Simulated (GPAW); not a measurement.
The Ge K edge of atom 1 in CaGeO3 (Pm-3m), with 6 O at 1.89 Å (octahedral, site symmetry m-3m), was computed in 2 ways: excited-electron core hole (neutral cell) and no core hole. Program and functional: GPAW, LDA, Gaussian full width 1.96 eV up to 4 eV, rising linearly to 3.5 eV at 25 eV; cells of 5 and 10 atoms (the run without a hole in the smaller).

Each run is counted from its own lowest empty level or Fermi level and scaled to a mean of 1 over its first 20 eV.

```tsv
E (eV)	run 1	run 2
-2.0	0.00	0.00
-1.4	0.00	0.01
-0.8	0.01	0.03
-0.2	0.02	0.08
0.4	0.03	0.19
1.0	0.06	0.39
1.6	0.10	0.63
2.2	0.15	0.79
2.8	0.22	0.79
3.4	0.30	0.78
4.0	0.40	1.09
4.6	0.46	1.87
5.2	0.43	2.88
5.8	0.39	3.49
6.4	0.48	3.37
7.0	0.85	2.73
7.6	1.46	1.99
8.2	2.04	1.46
8.8	2.36	1.19
9.4	2.51	1.07
10.0	2.64	0.93
10.6	2.71	0.73
11.2	2.64	0.51
11.8	2.35	0.34
12.4	1.90	0.23
13.0	1.38	0.19
13.6	0.91	0.22
14.2	0.58	0.32
14.8	0.40	0.46
15.4	0.35	0.60
16.0	0.40	0.69
16.6	0.53	0.69
17.2	0.69	0.61
17.8	0.82	0.51
18.4	0.87	0.43
19.0	0.84	0.40
19.6	0.75	0.43
20.2	0.65	0.51
20.8	0.58	0.61
21.4	0.56	0.69
22.0	0.59	0.72
22.6	0.67	0.69
23.2	0.77	0.61
23.8	0.84	0.52
24.4	0.86	0.45
25.0	0.84	0.42
25.6	0.78	0.40
26.2	0.71	0.40
26.8	0.66	0.38
27.4	0.61	0.36
28.0	0.57	0.32
28.6	0.52	0.28
29.2	0.48	0.25
```

Which run is which?

Run 1: no core hole (area from −2 to 6 eV 1.5, main maxima 4.6 eV (0.46), 10.6 eV (2.71), 18.4 eV (0.87) and 24.4 eV (0.86)). Run 2: excited-electron core hole (neutral cell) (area from −2 to 6 eV 7.5, main maxima 6.0 eV (3.53), 16.2 eV (0.70) and 22.0 eV (0.72)). With each curve scaled to its own mean, the area from −2 to 6 eV with the hole is 7.5 against 1.5, and the centre of weight from −1 to 20 eV moves by -3.0 eV: the hole pulls the absorber's empty states down.

What the underlying runs cost (GPAW, LDA, CaGeO3, cutoff 500 eV), all on 4 MPI ranks of Intel Xeon Platinum 8488C (Sapphire Rapids), shared host:

| run | atoms | k-mesh | spectrum's k-mesh | empty bands | core hole | wall time |
| --- | --- | --- | --- | --- | --- | --- |
| SCF | 5 | 7×7×7 | – | – | – | 5.8 s |
| core-level spectrum | 5 | 9×9×9 | 7×7×7 | 36 | – | 28 s |
| core-level spectrum | 10 | 7×7×7 | 7×7×7 | 68 | XCH | 28 s |

[Banner, clock and machine lines of the logs are left out without a mark of their own.]

[Logs are printed without paths, hosts, clocks, repeated set-up lines and the standing remarks that a program may print on its own settings, such as how far it seeks lower states.]

[Hosts, paths, dates, database ids (printed as entryN), source tags and the programs' standing remarks are cut or masked in the printed files.]

[Lists of maxima count a maximum above −3 eV only where it reaches 4 % of the highest in the window and stands out from its surroundings by 2 % of it (1.5 % where it reaches 55 %); shoulders and weaker maxima are passed over, and of the rest the first, up to two pre-edge ones and the few strongest are named.]
